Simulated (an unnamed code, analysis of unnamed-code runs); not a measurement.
# Reproducing a measured hyperfine coupling: H centre (neutral interstitial F) in BaF2, part 2 of 2

Subject: H centre (neutral interstitial F) in BaF2. Wanted: its hyperfine coupling, in one set-up (PBE0, 24-site cell, PBE lattice, 420 eV, k: the zone centre alone, relaxed with the hybrid). The model is a cell of 24 host atoms with 1 F put in. The isotropic coupling follows from the spin density at the nucleus, the nuclear g-factor and the total spin. Exact exchange opens the gap, stiffens bonds and lessens the self-interaction error, at many times the cost.

unnamed code; PBE0, 24-site cell, PBE lattice, 420 eV, k: the zone centre alone, relaxed with the hybrid.

So far: The structure; Relaxation, charge 0.

## (2) Relaxation, charge 0 (continued)

Level of this step: plane-wave PAW DFT, PBE0; relaxation of all atoms of a defect supercell (unnamed code).

Relaxation path:

```tsv
step	energy less that of the first step (eV)	largest force component (eV/Å)
1	0.0000	0.9491
2	0.1185	0.9836
3	-0.2869	0.4337
4	-0.3630	0.1968
5	-0.3983	0.1736
6	-0.3937	0.2078
7	-0.4081	0.0174
```

Relaxation steps 2, 6 were tried and not accepted.

Forces are held to the 6 operations that the run works with; a distortion that breaks them can't arise in this run.

The atoms that moved most (Å):

```tsv
atom	dx	dy	dz	length
F3	-0.203	-0.203	-0.203	0.352
F25	-0.192	-0.192	-0.192	0.333
F5	0.088	0.088	-0.076	0.146
F8	0.088	-0.076	0.088	0.146
F14	-0.076	0.088	0.088	0.146
F21	0.061	0.061	-0.022	0.089
F12	-0.022	0.061	0.061	0.089
F18	0.061	-0.022	0.061	0.089
```

Final coordinates:

```xyz
25
Lattice="0.0000 6.2460 6.2460 6.2460 0.0000 6.2460 6.2460 6.2460 0.0000" Properties=species:S:1:pos:R:3 pbc="T T T"
Ba    0.0433    0.0433    0.0433
F     1.5890    1.5890    1.5890
F     4.6836    4.6836    4.6836
Ba    3.1561    3.1561    0.0276
F     4.7725    4.7725    1.4858
F     7.8055    7.8055    4.7248
Ba    3.1561    0.0276    3.1561
F     4.7725    1.4858    4.7725
F     7.8055    4.7248    7.8055
Ba    6.2821    3.1000    3.1000
F     7.7676    4.7066    4.7066
F    10.9080    7.8685    7.8685
Ba    0.0276    3.1561    3.1561
F     1.4858    4.7725    4.7725
F     4.7248    7.8055    7.8055
Ba    3.1000    6.2821    3.1000
F     4.7066    7.7676    4.7066
F     7.8685   10.9080    7.8685
Ba    3.1000    3.1000    6.2821
F     4.7066    4.7066    7.7676
F     7.8685    7.8685   10.9080
Ba    6.2775    6.2775    6.2775
F     7.7978    7.7978    7.7978
F    10.9084   10.9084   10.9084
F     3.5618    3.5618    3.5618
```

Neighbours of F25 at the end:

```tsv
atom	distance (Å)
F3	1.943
F5	2.691
F8	2.691
F14	2.691
Ba10	2.798
Ba19	2.798
Ba16	2.798
F15	3.061
F6	3.061
F9	3.061
```

Read from the output:

| Item | Value |
| --- | --- |
| free energy | -61413.6851 eV |
| total moment | 1 μB |
| integral of the absolute spin density | 1.125 μB |
| spin contamination | 0.006096 |

The relaxation ends 16 meV an atom lower, with a largest force component of 0.017 eV/Å.

## (3) Contact spin densities

The relaxed structure is kept, and the final numbers are taken at the final level and k-points.

This step: plane-wave PAW DFT, PBE0; single point of a defect supercell.

File point/input.yaml:

```yaml
crystal:
  lattice:
    - [0.0, 6.24599127, 6.24599127]
    - [6.24599127, 0.0, 6.24599127]
    - [6.24599127, 6.24599127, 0.0]
  atoms:
    - { symbol: Ba, position: [0.003463733, 0.003463733, 0.003463733] }
    - { symbol: F, position: [0.12719893, 0.12719893, 0.12719893] }
    - { symbol: F, position: [0.374929797, 0.374929797, 0.374929797] }
[... 1 atom line left out ...]
    - { symbol: F, position: [0.118942059, 0.118942059, 0.645147645] }
[... 2 atom lines left out ...]
    - { symbol: F, position: [0.118942059, 0.645147645, 0.118942059] }
[... 1 atom line left out ...]
    - { symbol: Ba, position: [-0.006568456, 0.502893795, 0.502893795] }
    - { symbol: F, position: [0.131738544, 0.621808164, 0.621808164] }
[... 2 atom lines left out ...]
    - { symbol: F, position: [0.645147645, 0.118942059, 0.118942059] }
[... 1 atom line left out ...]
    - { symbol: Ba, position: [0.502893795, -0.006568456, 0.502893795] }
    - { symbol: F, position: [0.621808164, 0.131738544, 0.621808164] }
[... 1 atom line left out ...]
    - { symbol: Ba, position: [0.502893795, 0.502893795, -0.006568456] }
    - { symbol: F, position: [0.621808164, 0.621808164, 0.131738544] }
[... 1 atom line left out ...]
    - { symbol: Ba, position: [0.502521403, 0.502521403, 0.502521403] }
[... 2 atom lines left out ...]
    - { symbol: F, position: [0.285125936, 0.285125936, 0.285125936] }
basis:
  ecutwfc: 420
  xc_grid: 2
hamiltonian:
  xc: pbe0
kpoints:
  mp_grid: { grid: [1, 1, 1] }
magnetization:
  spin_polarized: true
  initial_magnetization: 1
  spin_locking: { lock_magnetization: hard }
scf:
  occupations: { method: fermi_dirac, width: 0.01 }
  max_iter: 120
output:
  forces: true
  efg: {}
  eigenvalues: true
checkpoint:
  read: "../relax.run"
```

Command:

```bash
$ dft run input.yaml --threads 2 --pin off --max-ram 3768MiB --backend cpu --events-out ev --progress --plain --runs-dir out
```

Numbers of over 12 decimals in the logs are rounded to 6 here.

Log:

```text
[...]
Ba: output.efg is read without spin–orbit coupling, which moves field gradients at and beside such atoms by some per cent and up to a factor of two; PAW files take it under magnetization.noncollinear and magnetization.spin_orbit
[...]
Crystal: 25 atoms, lattice volume = 487.342 Å³
Basis set: ecut = 420 eV, 9505 PW (Γ), exchange–correlation on 120×120×120 points (8 copies of the dense FFT grid, shifted against one another)
Bands: 125, of which v1, the nominal top of the filled ones, is band 100 counted from 1 (99 counted from 0)
Symmetry: 6 space group operations
[...]
k-points: 1
[...]
Stability of the state it starts from, as read at its close in the collinear treatment: not read, because the functional holds exact exchange (a hybrid, or Hartree-Fock), whose exchange loop this test does not read (fock_operator); its run was given moments
[...]
Frozen-core exchange: fock
[...]
atom  10  Ba V_zz =    -4.288860   η = 0.3032   by run symmetry: allowed
[...]
atom  14  F  V_zz =    -1.376882   η = 0.0746   by run symmetry: allowed
[...]
atom  16  Ba V_zz =    -4.288860   η = 0.3032   by run symmetry: allowed
[...]
atom  19  Ba V_zz =    -4.288860   η = 0.3032   by run symmetry: allowed
[...]
atom  20  F  V_zz =    +0.340294   η = 0.6251   by run symmetry: allowed
[...]
atom  22  Ba V_zz =    +6.899500   η = 0.0000   by run symmetry: allowed
[...]
atom  25  F  V_zz =   +33.294682   η = 0.0000   by run symmetry: allowed
[...]
--- Band table (eV) ---
[...]
[key lines of the parts left out:]
Magnetization: 1.0000 μB (100.0000 up, 99.0000 down)
Free energy (F): -61413.685053 eV
Fermi energy:    3.194359 (↑ 5.923028, ↓ 3.193837) eV
```

Wall time 96 s (2 threads of Arm Neoverse N1, shared host); peak memory 0.97 GiB.

Reading the cycles: dr2 is the Hartree energy of the density residual (eV), the measure of convergence; HF is the Harris–Foulkes estimate of the energy, which meets the free energy F at convergence.

Read from the output:

```yaml
free_energy: -61413.6851 eV
total_moment: 1 μB
integral_of_the_absolute_spin_density: 1.125 μB
spin_contamination: 0.006096
```

The largest moments in the atoms' spheres: F25 0.59, F3 0.37, Ba22 0.01, F9 0.00, F15 0.00, F6 0.00 μB.

Isotropic hyperfine couplings from the contact spin densities (Fermi contact term with core polarisation, no dipolar part), the largest:

```tsv
atom	isotope	distance from the centre (Å)	contact spin density (e/Å³)	A (MHz)
F3	19F	0.80	0.949	591.9
F25	19F	1.14	0.734	457.6
Ba10	137Ba	2.60	-0.108	-8.0
Ba16	137Ba	2.60	-0.108	-8.0
Ba19	137Ba	2.60	-0.108	-8.0
F5	19F	2.84	-0.00543	-3.4
F8	19F	2.84	-0.00543	-3.4
F14	19F	2.84	-0.00543	-3.4
F23	19F	5.20	0.00363	2.3
F6	19F	3.80	0.00262	1.6
```

## (4) What came out

| Property | Result |
| --- | --- |
| 19F on the interstitial side, contact part | 457.6 MHz |
| 19F on the lattice side, contact part | 591.9 MHz |
| integral of the absolute spin density | 1.12 μB |
| time of the whole chain | 17 min on 2 threads |

In words: 19F on the interstitial side, contact part: computed 457.6 MHz, measured 742.7 MHz; 285.1 MHz (38 %) below the measurement. 19F on the lattice side, contact part: computed 591.9 MHz, measured 689.4 MHz; 97.5 MHz (14 %) below the measurement. Only the isotropic (Fermi contact) part is computed, with core polarisation; no vibrational averaging. Limits: the zone centre alone is a coarse sampling for this cell; the periodic copies of the defect are only 8.8 Å apart.

[Logs are printed without paths, hosts, clocks, repeated set-up lines and the standing remarks that a program may print on its own settings, such as how far it seeks lower states.]

[Hosts, paths, dates, database ids (printed as entryN), source tags and the programs' standing remarks are cut or masked in the printed files.]

[For some hosts the program warned that the k-mesh of the response run may be too coarse for force constants and the static dielectric constant; such warnings are not shown here.]
